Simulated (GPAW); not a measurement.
# A resonance of the Se K edge of SnSe (Fm-3m) against bond length

The cell was scaled uniformly, with the atoms at fixed fractional places, and the Se K spectrum of atom 2 (6 Sn at 3.01 Å (octahedral, site symmetry m-3m) at V × 1) was computed each time (GPAW, LDA, full core hole (charged cell), 8-atom cell with 6.0 Å between holes, 4×4×4 k points, dipole transitions, Gaussian full width 2.33 eV up to 4 eV, rising linearly to 3.5 eV at 25 eV). One of the maxima over 12 eV that can be followed through the series is drawn at random; its energy counts from each run's own zero, the lowest empty level, and is refined by a parabola through three grid points.

| volume | nearest distance R (Å) | maximum (eV) |
| --- | --- | --- |
| V × 0.94 | 2.949 | ? |
| V × 0.97 | 2.980 | 12.32 |
| V × 1 | 3.010 | 12.12 |
| V × 1.03 | 3.040 | 11.95 |
| V × 1.06 | 3.069 | 11.79 |

**Question.** A scattering resonance should follow E = a + b/R². Fit this to the given rows and predict the maximum at V × 0.94.

With x = 1/R²: 0.11261, 0.11037, 0.10821 and 0.10617 Å⁻², mean 0.10934; the mean of E is 12.045 eV. Σ(x − x̄)(E − Ē) = 0.001892 and Σ(x − x̄)² = 2.308e-05, so b = 82.0 eV Å² and a = 12.045 − 82.0 × 0.10934 = 3.08 eV. The line passes the given rows within 0.01 eV. At R = 2.949 Å, x = 0.11499 and E = 12.51 eV. The run gives 12.54 eV: the extrapolation misses by -0.03 eV, against a total move of 0.75 eV over the series. The offset a shouldn't be read as the rule's energy origin: the zero itself moves with volume. Over so small a range of R any smooth trend fits this form. The script folds with a Gaussian, whereas the core hole's own line is a Lorentzian, so the onset is too steep and the first peak too high. The holes are only 6.0 Å apart, so the shape is probably not converged with cell size; no larger cell was run here.

Wall times in the study that this comes from, which may hold more runs than are used here (GPAW, LDA, SnSe, cutoff 430 eV), all on 4 MPI ranks of Arm Neoverse V1, shared host:

| run | atoms | k-mesh | spectrum's k-mesh | empty bands | core hole | wall time |
| --- | --- | --- | --- | --- | --- | --- |
| SCF | 2 | 7×7×7 | – | – | – | 4.7 s |
| core-level spectrum | 8 | 3×3×3 | 4×4×4 | 132 | FCH | 52 s |
| core-level spectrum | 8 | 3×3×3 | 4×4×4 | 125 | FCH | 47 s |
| core-level spectrum | 8 | 3×3×3 | 4×4×4 | 129 | FCH | 52 s |
| core-level spectrum | 8 | 3×3×3 | 4×4×4 | 136 | FCH | 56 s |
| core-level spectrum | 8 | 3×3×3 | 4×4×4 | 140 | FCH | 60 s |

[Hosts, paths, dates, database ids (printed as entryN), source tags and the programs' standing remarks are cut or masked in the printed files.]

[Lists of maxima count a maximum above −3 eV only where it reaches 4 % of the highest in the window and stands out from its surroundings by 2 % of it (1.5 % where it reaches 55 %); shoulders and weaker maxima are passed over, and of the rest the first, up to two pre-edge ones and the few strongest are named.]
